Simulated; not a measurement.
**The hydrogen on a lattice site H_N in GaN (P6_3mc) at charge 0**

Aim: the structure, spin and electronic states of H_N in GaN (P6_3mc) with charge 0. The model is a cell of 72 host atoms with 1 N taken out and 1 H put in.

Main program and level: unnamed code; plane-wave PAW DFT, r2SCAN and HSE06; relaxation and single points of a defect supercell.

### 1. The structure

The cell holds 72 atoms: 36 Ga, 35 N and 1 H. Its edges and angles: a = 9.550 Å, b = 9.550 Å, c = 10.368 Å, α = 90.0°, β = 90.0°, γ = 120.0°. It derives from GaN (space group P6_3mc). Nearest the centre at fractional (0.556, 0.444, 0.438): H35 at 0.00 Å, Ga26 at 1.95 Å, Ga58 at 1.95 Å, Ga34 at 1.95 Å, Ga33 at 1.95 Å, N28 at 3.18 Å, N32 at 3.18 Å, N60 at 3.18 Å.

Coordinates:

```xyz
72
Lattice="9.5498 0.0000 0.0000 -4.7749 8.2704 0.0000 0.0000 0.0000 10.3677" Properties=species:S:1:pos:R:3 pbc="T T T"
Ga    1.5916    0.9189    2.5873
Ga    0.0000    1.8378    5.1792
N     1.5916    0.9189    4.5405
N     0.0000    1.8378    1.9486
Ga    1.5916    0.9189    7.7711
Ga    0.0000    1.8378   10.3630
N     1.5916    0.9189    9.7243
N     0.0000    1.8378    7.1324
Ga    0.0000    3.6757    2.5873
Ga   -1.5917    4.5947    5.1792
N     0.0000    3.6757    4.5405
N    -1.5917    4.5947    1.9486
Ga    0.0000    3.6757    7.7711
Ga   -1.5917    4.5947   10.3630
N     0.0000    3.6757    9.7243
N    -1.5917    4.5947    7.1324
Ga   -1.5917    6.4325    2.5873
Ga   -3.1833    7.3515    5.1792
N    -1.5917    6.4325    4.5405
N    -3.1833    7.3515    1.9486
Ga   -1.5917    6.4325    7.7711
Ga   -3.1833    7.3515   10.3630
N    -1.5917    6.4325    9.7243
N    -3.1833    7.3515    7.1324
Ga    4.7750    0.9189    2.5873
Ga    3.1832    1.8378    5.1792
N     4.7750    0.9189    4.5405
N     3.1832    1.8378    1.9486
Ga    4.7750    0.9189    7.7711
Ga    3.1832    1.8378   10.3630
N     4.7750    0.9189    9.7243
N     3.1832    1.8378    7.1324
Ga    3.1833    3.6757    2.5873
Ga    1.5916    4.5947    5.1792
H     3.1833    3.6757    4.5405
N     1.5916    4.5947    1.9486
Ga    3.1833    3.6757    7.7711
Ga    1.5916    4.5947   10.3630
N     3.1833    3.6757    9.7243
N     1.5916    4.5947    7.1324
Ga    1.5917    6.4325    2.5873
Ga    0.0000    7.3515    5.1792
N     1.5917    6.4325    4.5405
N     0.0000    7.3515    1.9486
Ga    1.5917    6.4325    7.7711
Ga    0.0000    7.3515   10.3630
N     1.5917    6.4325    9.7243
N     0.0000    7.3515    7.1324
Ga    7.9582    0.9189    2.5873
Ga    6.3666    1.8378    5.1792
N     7.9582    0.9189    4.5405
N     6.3666    1.8378    1.9486
Ga    7.9582    0.9189    7.7711
Ga    6.3666    1.8378   10.3630
N     7.9582    0.9189    9.7243
N     6.3666    1.8378    7.1324
Ga    6.3666    3.6757    2.5873
Ga    4.7749    4.5947    5.1792
N     6.3666    3.6757    4.5405
N     4.7749    4.5947    1.9486
Ga    6.3666    3.6757    7.7711
Ga    4.7749    4.5947   10.3630
N     6.3666    3.6757    9.7243
N     4.7749    4.5947    7.1324
Ga    4.7749    6.4325    2.5873
Ga    3.1833    7.3515    5.1792
N     4.7749    6.4325    4.5405
N     3.1833    7.3515    1.9486
Ga    4.7749    6.4325    7.7711
Ga    3.1833    7.3515   10.3630
N     4.7749    6.4325    9.7243
N     3.1833    7.3515    7.1324
```

Known beforehand: the electronic dielectric constant, (5.83, 5.83, 6.02), and the static one, (10.10, 10.10, 11.19), computed on the host (DFPT, PBEsol).

The cell's shortest repeat is 9.5 Å.

### 2. Relaxing the atoms, r2SCAN

Each atom starts 0.05 Å or so off its site in a random direction: a symmetric start keeps its symmetry, and would miss off-centre moves and Jahn–Teller distortions. Forces are taken at one point at (¼, ¼, ¼).

The input, q0.relax/input.yaml:

```yaml
crystal:
  lattice:
    - [3.18327261, 0.0, 0.0]
    - [-1.5916363, 2.75679494, 0.0]
    - [0.0, 0.0, 5.18383173]
  atoms:
    - { symbol: Ga, position: [0.666667, 0.333333, 0.499106] }
    - { symbol: Ga, position: [0.333333, 0.666667, 0.999106] }
    - { symbol: "N", position: [0.666667, 0.333333, 0.875894] }
    - { symbol: "N", position: [0.333333, 0.666667, 0.375894] }
  supercell: [3, 3, 2]
  defects: [{ substitution: { at: 34, symbol: H } }]
basis:
  ecutwfc: 500
  xc_grid: 2
hamiltonian:
  xc: r2scan
  pseudopotentials: { kind: paw, paw: { folder: soft_1 } }
kpoints:
  mp_grid: { grid: [1, 1, 1], shift: [0.25, 0.25, 0.25] }
scf:
  occupations: { method: fixed }
  max_iter: 60
output:
  forces: true
  charged_corrections:
    epsilon: [5.83, 5.83, 6.02]
    static_epsilon: [10.1, 10.1, 11.19]
    defect_position: [0.555556, 0.444444, 0.437947]
relax:
  f_tol: 0.02
  max_steps: 60
  random_displacement: { amplitude: 0.05, seed: 1447 }
checkpoint:
  write: "../q0.relax.run"
  compress: false
  write_wavefunctions: true
  write_every: 100000
```

Run with:

```sh
> dft run input.yaml --threads 32 --pin off --max-ram 84787MiB --backend cuda --events-out ev --progress --plain --runs-dir out --max-vram 78GiB
```

Numbers of over 12 decimals in the logs are rounded to 6 here.

Log:

```text
[... repeated set-up lines and file paths are left out, and long positions are rounded to six places ...]
Engine: dft, aarch64-unknown-linux-gnu
Pseudopotentials: kind: paw
Pseudopotential: Ga, paw, valence charge 13, recommended cutoff 500 eV (meta_gga), soft_1/Ga.paw
Pseudopotential: N, paw, valence charge 5, recommended cutoff 500 eV (meta_gga), soft_1/N.paw
Pseudopotential: H, paw, valence charge 1, recommended cutoff 500 eV (meta_gga), soft_1/H.paw
Functional definition: r2SCAN
  parameter k0 = 0.174
  parameter k1 = 0.065
  parameter a1 = 4.9479
  exchange = r2scan_x(k0 = k0, k1 = k1, a1 = a1)
  correlation = r2scan_c
[...]
Crystal: 72 atoms, lattice volume = 818.845 Å³
Basis set: ecut = 500 eV, 20899 PW (Γ), exchange–correlation on 144×144×160 points (8 copies of the dense FFT grid, shifted against one another)
Bands: 394, of which v1, the nominal top of the filled ones, is band 322 counted from 1 (321 counted from 0)
Symmetry: 1 space group operations
k-points: 1
Non-local potential: Ga, projectors of the file, l = 0: 2, l = 1: 2, l = 2: 3, l = 3: 1
Non-local potential: N, projectors of the file, l = 0: 2, l = 1: 2, l = 2: 1
Non-local potential: H, projectors of the file, l = 0: 2, l = 1: 1
PAW form: soft (Blöchl's): semilocal exchange-correlation on the pseudo side does not see the compensation charge
PAW frozen core: Ga, regenerated for the run's functional (the file was generated under x = pbe(κ = 0.804, μ = 0.219515), c = pbe(β = 0.066725))
PAW frozen core: N, regenerated for the run's functional (the file was generated under x = pbe(κ = 0.804, μ = 0.219515), c = pbe(β = 0.066725))
PAW one-centre angular grid: Ga, 590 points (default); XC on 160 Gauss nodes
PAW one-centre angular grid: N, 302 points (default); XC on 160 Gauss nodes
PAW one-centre angular grid: H, 302 points (default); XC on 160 Gauss nodes
Initial density: superposition of atomic densities (chi_scale 0.1, normalization cell, long waves kept (reshape's long-wave potential 0.28 eV rms))
Initial wavefunctions: pseudopotential atomic-orbital guess
[...]
Functional: x = r2scan, c = r2scan; τ floored in thin density (d = 2e-4 eV/Å³)
SCF iter   1: F=—  HF=-149991.262949 eV  |Δ(HF+E_count)|=         —  Δρ=1.13e-1  dr2=8.49e1  dr2_τ=9.74e0  Hψ=1043
preconditioner: auto → Resta (q_TF=auto, 2.621 Å⁻¹)  ε∞=4.4  [insulator: Δε(μ)=0.252 eV  Ē_g=17.806 eV  n_scr=236 (ndim 8)  ℏωp=32.9 eV  f_vac=0.000  ε∞_Penn≈4.4]
SCF iter   2: F=—  HF=-149973.915805 eV  |Δ(HF+E_count)|=    1.73e1  Δρ=5.07e-2  dr2=1.23e1  dr2_τ=1.26e0  Hψ=760
[...]
SCF iter  11: F=-149974.986153 eV  HF=-149974.986157 eV  |Δ(HF+E_count)|=   3.75e-6  Δρ=2.45e-5  dr2=7.96e-6  dr2_τ=2.30e-7  Hψ=1332
SCF 1 converged in 11 iterations: F = -149974.986153 eV  dr2 = 7.96e-6
  greatest PAW one-centre occupation: 0.994 electrons in one spin orbital (limit 2), on the Ga atom at site 32 (counted from 0), in its partial waves of l = 2
relax step   1: F+E_penalty+E_count = -149974.98615312 eV  Δ(F+E_penalty+E_count) = +0.000e0 eV  max|allowed force component| = 1.650e0 eV/Å  Δτ_max = 0.0000 Å  (11 SCF iters, dr2 threshold 1.00e-5 eV, accepted)
[... the SCF cycles and remarks between the steps are left out from here to the last step ...]
relax step   2: F+E_penalty+E_count = -149976.48912118 eV  Δ(F+E_penalty+E_count) = -1.503e0 eV  max|allowed force component| = 7.499e-1 eV/Å  Δτ_max = 0.1278 Å  (7 SCF iters, dr2 threshold 1.00e-4 eV, accepted)
relax step   3: F+E_penalty+E_count = -149977.14366701 eV  Δ(F+E_penalty+E_count) = -6.545e-1 eV  max|allowed force component| = 7.766e-1 eV/Å  Δτ_max = 0.1901 Å  (7 SCF iters, dr2 threshold 3.51e-5 eV, accepted)
relax step   4: F+E_penalty+E_count = -149977.52191868 eV  Δ(F+E_penalty+E_count) = -3.783e-1 eV  max|allowed force component| = 8.800e-1 eV/Å  Δτ_max = 0.1951 Å  (5 SCF iters, dr2 threshold 1.00e-4 eV, accepted)
relax step   5: F+E_penalty+E_count = -149977.90117348 eV  Δ(F+E_penalty+E_count) = -3.793e-1 eV  max|allowed force component| = 7.999e-1 eV/Å  Δτ_max = 0.1952 Å  (5 SCF iters, dr2 threshold 1.00e-4 eV, accepted)
relax step   6: F+E_penalty+E_count = -149978.16938786 eV  Δ(F+E_penalty+E_count) = -2.682e-1 eV  max|allowed force component| = 5.152e-1 eV/Å  Δτ_max = 0.1951 Å  (5 SCF iters, dr2 threshold 1.00e-4 eV, accepted)
relax step   7: F+E_penalty+E_count = -149978.31038834 eV  Δ(F+E_penalty+E_count) = -1.410e-1 eV  max|allowed force component| = 2.624e-1 eV/Å  Δτ_max = 0.1949 Å  (5 SCF iters, dr2 threshold 1.00e-4 eV, accepted)
relax step   8: F+E_penalty+E_count = -149978.36228410 eV  Δ(F+E_penalty+E_count) = -5.190e-2 eV  max|allowed force component| = 1.347e-1 eV/Å  Δτ_max = 0.2000 Å  (7 SCF iters, dr2 threshold 1.79e-5 eV, accepted)
relax step   9: F+E_penalty+E_count = -149978.34866842 eV  Δ(F+E_penalty+E_count) = +1.362e-2 eV  max|allowed force component| = 1.811e-1 eV/Å  Δτ_max = 0.0887 Å  (7 SCF iters, dr2 threshold 4.70e-6 eV, rejected (line search))
relax step  10: F+E_penalty+E_count = -149978.37027222 eV  Δ(F+E_penalty+E_count) = -7.988e-3 eV  max|allowed force component| = 4.304e-2 eV/Å  Δτ_max = 0.0301 Å  (8 SCF iters, accepted)
relax step  11: F+E_penalty+E_count = -149978.37105979 eV  Δ(F+E_penalty+E_count) = -7.876e-4 eV  max|allowed force component| = 3.593e-2 eV/Å  Δτ_max = 0.0085 Å  (6 SCF iters, accepted)
[...]
SCF iter   1: F=—  HF=-149978.368608 eV  |Δ(HF+E_count)|=         —  Δρ=2.58e-4  dr2=2.49e-4  dr2_τ=3.14e-4  Hψ=891
[...]
SCF iter   5: F=-149978.371232 eV  HF=-149978.371232 eV  |Δ(HF+E_count)|=   1.37e-7  Δρ=3.34e-6  dr2=7.80e-8  dr2_τ=2.12e-9  Hψ=1370
SCF 12 converged in 5 iterations: F = -149978.371232 eV  dr2 = 7.80e-8
relax step  12: F+E_penalty+E_count = -149978.37123172 eV  Δ(F+E_penalty+E_count) = -1.719e-4 eV  max|allowed force component| = 6.199e-3 eV/Å  Δτ_max = 0.0058 Å  (5 SCF iters, accepted)
[...]
NSCF: frozen V_eff on 1 k-points
the band table was solved once a step of the walk had ended and its energy, with any forces and stress, was formed, with the checks that follow a solve (1847 applications of the Hamiltonian). They found nothing against the state; [...]
[...]
iter 1 solved again at ethr=1.21e-11 eV; its pass at ethr=3.10e-3 eV (dr2=7.82e-8 eV) is discarded
SCF iter   1: F=—  HF=-149978.371232 eV  |Δ(HF+E_count)|=         —  Δρ=3.34e-6  dr2=7.80e-8  dr2_τ=2.12e-9  Hψ=1417
[...]
SCF iter   2: F=-149978.371232 eV  HF=-149978.371232 eV  |Δ(HF+E_count)|=   7.92e-9  Δρ=2.05e-6  dr2=3.26e-8  dr2_τ=5.00e-10  Hψ=1042
SCF 13 converged in 2 iterations: F = -149978.371232 eV  dr2 = 3.26e-8
[...]
NSCF: frozen V_eff on 1 k-points
the band table was solved once a step of the walk had ended and its energy, with any forces and stress, was formed, with the checks that follow a solve (1442 applications of the Hamiltonian). They found nothing against the state; [...]
SCF converged after 2 iterations
Free energy (F): -149978.371232 eV
Harris-Foulkes:  -149978.371232 eV  (|F-HF|=7.01e-9)
Internal energy: -149978.371232 eV  (E = F + TS)
E sigma→0 (E₀):  -149978.371232 eV
Fermi energy:    10.300400 eV
--- Per-component energies (eV) ---
  E_band       = -603.908505
  E_kinetic    = 8540.483335
  E_local      = -51101.148827  (includes V_loc(G=0)·N_el)
  E_nonlocal   = -1948.450197
  E_hartree    = 32423.406316
  E_xc         = -4122.106641
  E_vxc        = -4971.836304  (∫ρ·V_xc dr)
  E_paw        = -76953.149906  (= ΣΔE_a)
  E_vpaw       = -16240.519669  (= ΣTr[D̂ρ^β])
  E_aug_tail   = 0.000789  (compensation charges beyond the density's cutoff)
  E_vtau       = 270.749881  (kinetic-family band-sum trace: ∫τ·v_τ [+ j·A + Jᵃ·Aᵃ] dr)
  E_ewald      = -56792.860981
  E_core_change = -24.545120  (= ΣΔE_core)
  E_smearing   = -0.000000  (= −TS)
  E_closure    = -0.000000  (closes the sum)
  Σ components = -149978.371232   (vs F -149978.371232, Δ=0.00e0)
--- Forces (eV/Å), atoms counted from 1 ---
  atom   1  Ga     0.00158967     0.00010838    -0.00222241
  atom   2  Ga     0.00002506     0.00210179     0.00169277
  [... 4 atoms left out ...]
  [... 66 more lines of this table ...]
  max |Σ_I F_I| component: 1.44e-3 eV/Å
--- Band table (eV) ---
  k-point 0: bands = ["-7.2027", "-7.0138", "-6.9848", "-6.8905", "-6.7717", "-6.7305", "-6.6253", "-6.6188", "-6.5840", "-6.5316", [... rest cut ...]
--- Relaxed structure (12 steps of the walk, 11 accepted, 0 SCFs on fresh bases) ---
  F+E_penalty+E_count = -149978.37123172 eV   max|allowed force component| = 6.199e-3 eV/Å
  atoms:
    - { symbol: Ga, position: [0.227405, 0.114515, 0.249023] }
    - { symbol: Ga, position: [0.108256, 0.220118, 0.498586] }
    [... 4 atoms left out ...]
  [... 66 more lines of this table ...]
```

It took 11 s on 1 × NVIDIA GB200 with 32 threads of Arm Neoverse V2, shared host; peak memory 1.8 GiB.

The steps of the relaxation:

| step | energy less that of the first step (eV) | largest force component (eV/Å) |
| --- | --- | --- |
| 1 | 0.0000 | 1.6503 |
| 2 | -1.5030 | 0.7499 |
| 3 | -2.1575 | 0.7766 |
| 4 | -2.5358 | 0.8800 |
| 5 | -2.9150 | 0.7999 |
| 6 | -3.1832 | 0.5152 |
| 7 | -3.3242 | 0.2624 |
| 8 | -3.3761 | 0.1347 |
| 9 | -3.3625 | 0.1811 |
| 10 | -3.3841 | 0.0430 |
| 11 | -3.3849 | 0.0359 |
| 12 | -3.3851 | 0.0062 |

Relaxation step 9 was tried and not accepted.

The atoms that moved most (Å, from the sites as typed, ahead of the random displacement, the mean shift of all atoms taken out):

| atom | dx | dy | dz | length |
| --- | --- | --- | --- | --- |
| H35 | -0.802 | -0.532 | 0.604 | 1.136 |
| Ga58 | -0.112 | -0.033 | -0.246 | 0.273 |
| Ga33 | 0.169 | 0.135 | 0.129 | 0.252 |
| Ga26 | -0.092 | -0.160 | 0.106 | 0.213 |
| N60 | 0.115 | 0.071 | -0.093 | 0.164 |
| N64 | -0.038 | -0.027 | -0.133 | 0.141 |
| Ga34 | -0.113 | -0.003 | 0.060 | 0.128 |
| N28 | 0.032 | 0.093 | 0.058 | 0.114 |

The largest force component ends at 0.0062 eV/Å, within the tolerance of 0.02 eV/Å. The energy fell by 3.39 eV, counted from the randomly displaced start.

Neighbours of H35 at the end:

| atom | distance (Å) |
| --- | --- |
| Ga26 | 1.635 |
| Ga34 | 1.709 |
| N3 | 2.518 |
| N11 | 2.555 |
| N32 | 2.591 |
| N40 | 2.616 |
| Ga58 | 2.695 |
| Ga33 | 2.698 |
| Ga2 | 2.735 |

### 3. Levels and charges at this geometry

Defect states can disperse in a cell of this size, so the energy is taken again at a 2×2×2 shifted mesh, on the relaxed structure. This run also reports how far each state near the gap is spread.

The sampling is now a 2×2×2 shifted mesh.

The input, q0.semi/input.yaml:

```yaml
crystal:
  checkpoint: "../q0.relax.run"
  host: checkpoint
basis:
  ecutwfc: 500
  xc_grid: 2
hamiltonian:
  xc: r2scan
  pseudopotentials: { kind: paw, paw: { folder: soft_1 } }
kpoints:
  mp_grid: { grid: [2, 2, 2], shift: [0.5, 0.5, 0.5] }
scf:
  occupations: { method: fixed }
  max_iter: 60
output:
  forces: true
  charged_corrections:
    epsilon: [5.83, 5.83, 6.02]
    static_epsilon: [10.1, 10.1, 11.19]
    defect_position: [0.555556, 0.444444, 0.437947]
  eigenvalues: true
  eigenstates: { localisation: true }
checkpoint:
  read: "../q0.relax.run"
  write: "../q0.semi.run"
  compress: false
  write_wavefunctions: false
  write_every: 100000
```

Log:

```text
[...]
crystal.checkpoint: the structure is that of <dir>, a `relax` run, at its step 12: its result, under r2scan at a charge of 0 e; 72 atoms read, 0 with a starting moment; crystal.structure_sha256 for this input is
[...]
device memory: the entry about to start is reckoned to put 14.6 GiB on a device that reports 168.6 GiB free (of which the cap on the GPU budget leaves the run 78.0 GiB)
GPU FFT provider: cuFFT
GPU libraries: cuBLAS 13.8.1, cuFFT 12.4.0, cuSOLVER 12.3.2
GPU matrix products: emulated (plane waves: as basis.precision tells), large ones in fixed point in workspaces of 1.00 GiB
Crystal: 72 atoms, lattice volume = 818.845 Å³
Basis set: ecut = 500 eV, 20899 PW (Γ), exchange–correlation on 144×144×160 points (8 copies of the dense FFT grid, shifted against one another)
Bands: 394, of which v1, the nominal top of the filled ones, is band 322 counted from 1 (321 counted from 0)
Symmetry: 1 space group operations
[...]
k-points: 4 of 8 (time reversal used)
[...]
GPU buffer pool allocated for 414720 grid points (all kernels)
GPU transforms: local potential: pruned to the plane-wave sphere, on 72×72×75; band sums: pruned to the plane-wave sphere, on 72×72×80
[...]
SCF iter   8: F=-149976.848261 eV  HF=-149976.848261 eV  |Δ(HF+E_count)|=   5.02e-8  Δρ=1.12e-6  dr2=9.40e-9  dr2_τ=5.88e-10  Hψ=7076
SCF 1 converged in 8 iterations: F = -149976.848261 eV  dr2 = 9.40e-9
[...]
SCF converged after 8 iterations
Free energy (F): -149976.848261 eV
[...]
Internal energy: -149976.848261 eV  (E = F + TS)
E sigma→0 (E₀):  -149976.848261 eV
Fermi energy:    10.503772 eV
[...]
--- Forces (eV/Å), atoms counted from 1 ---
  atom   1  Ga     0.01717592     0.02423143    -0.04476334
  atom   2  Ga    -0.04632007     0.02609842     0.01803945
  [... 4 atoms left out ...]
  [... 66 more lines of this table ...]
  max |Σ_I F_I| component: 1.66e-3 eV/Å
--- Band table (eV) ---
[...]
```

Elapsed: 3.2 s, on 1 × NVIDIA GB200 with 32 threads; peak memory 1.5 GiB; 26 s of CPU time.

In the SCF lines HF is the Harris–Foulkes energy and dr2 the Hartree energy of the density residual, in eV; the loop may stop once dr2 is under the threshold and the program's other checks hold. Hψ counts applications of the Hamiltonian.

Under r2SCAN at a 2×2×2 shifted mesh the largest force component on this structure is 0.17 eV/Å, so it isn't at rest in these settings.

States next to the filling edge at the first k-point, on the run's own zero (eigenstates.tsv). The participation number counts the atoms that a state is spread over, of 72; bands count from 0.

| spin | band | energy (eV) | occupation | participation | largest share on | share |
| --- | --- | --- | --- | --- | --- | --- |
| both | 316 | 8.725 | 2.00 | 42.6 | N63 | 0.04 |
| both | 317 | 8.782 | 2.00 | 42.0 | N31 | 0.05 |
| both | 318 | 8.801 | 2.00 | 43.1 | N44 | 0.04 |
| both | 319 | 8.998 | 2.00 | 43.7 | N67 | 0.04 |
| both | 320 | 9.052 | 2.00 | 42.7 | N52 | 0.04 |
| both | 321 | 10.301 | 2.00 | 10.1 | Ga58 | 0.20 |
| both | 322 | 12.578 | 0.00 | 15.6 | Ga34 | 0.15 |
| both | 323 | 12.939 | 0.00 | 24.7 | Ga58 | 0.11 |
| both | 324 | 13.649 | 0.00 | 47.9 | Ga58 | 0.07 |
| both | 325 | 14.133 | 0.00 | 62.7 | Ga34 | 0.02 |
| both | 326 | 14.158 | 0.00 | 62.7 | N39 | 0.03 |

Under r2SCAN at the first k-point of a 2×2×2 shifted mesh, the highest filled state is spread over 10 of 72 atoms, and the lowest empty one, 2.28 eV above it, is spread over 16 of 72 atoms.

(Part 1 of 2 ends here.)

[Logs are printed without paths, hosts, clocks, repeated set-up lines and the standing remarks that a program may print on its own settings, such as how far it seeks lower states.]

[Hosts, paths, dates, database ids (printed as entryN), source tags and the programs' standing remarks are cut or masked in the printed files.]

[A defect's name tells the site on which it was built; relaxed atoms can leave that site.]

[For some hosts the program warned that the k-mesh of the response run may be too coarse for force constants and the static dielectric constant; such warnings are not shown here.]
